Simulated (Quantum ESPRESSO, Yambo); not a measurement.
TePb (Fm-3m), treated twice.

Symmetry: Fm-3m, No. 225, cubic system. Conventional cell: a = 6.462 Å, b = 6.462 Å, c = 6.462 Å, α = 90.00°, β = 90.00°, γ = 90.00°. Te has 6 Pb at 3.23 Å nearest. Nearest to Pb lie 6 Te at 3.23 Å. Farther neighbours and most contacts between anions are not listed.

```xyz
2
Lattice="0.0000 3.2310 3.2310 3.2310 0.0000 3.2310 3.2310 3.2310 0.0000" Properties=species:S:1:pos:R:3 pbc="T T T"
Te    3.2310    3.2310    3.2310
Pb    0.0000    0.0000    0.0000
```

The cell and positions come from the Crystallography Open Database and are kept as given unless a step says otherwise. Spin-orbit coupling is left out unless a run names it.

The first (Yambo, G0W0 on PBE, norm-conserving files, 4×4×4 mesh, 191 bands, screening to 142.9 eV, Godby-Needs plasmon pole) moved the gap on the mesh from 0.74 eV to 1.10 eV.

Q: What gap does the second give (Yambo, one-shot COHSEX on PBE, norm-conserving files, 4×4×4 mesh, 191 bands, screening to 142.9 eV, static)?

1.55 eV, that is +0.45 eV from the first. The static limit lacks the factor Z and usually overshoots.

In the one-shot COHSEX run levels were corrected at 2 k points alone, so a gap called «on the mesh» is the least over those, and an edge elsewhere would be missed.

The 4×4×4 mesh is coarse for this cell, which bears on the long-range parts of exchange and screening.

Wall times in the study that this comes from, which may hold more runs than are used here (PBE, TePb, 2 atoms, cutoff 68 Ry), all on 4 MPI ranks of Arm Neoverse V1, shared host:

| program | run | k-mesh | bands | wall time |
| --- | --- | --- | --- | --- |
| Quantum ESPRESSO's pw.x | SCF | 6×6×6 | – | 7.5 s |
| Quantum ESPRESSO's pw.x | states at fixed density | 4×4×4 | 448 | 66 s |

Each time is that of one step. Some steps read the files of earlier runs, which need not all be listed here.

[Paths, hosts, dates, memory and timing lines, banners, echoed tables and standing remarks are left out of the program output.]

[Logs are printed without paths, hosts, clocks, repeated set-up lines and the standing remarks that a program may print on its own settings, such as how far it seeks lower states.]

[Runs of the session that timed out or met a known fault of the program may be left out.]

[Hosts, paths, dates, database ids (printed as entryN), source tags and the programs' standing remarks are cut or masked in the printed files.]

[This study's Quantum ESPRESSO runs used version 7.5.]
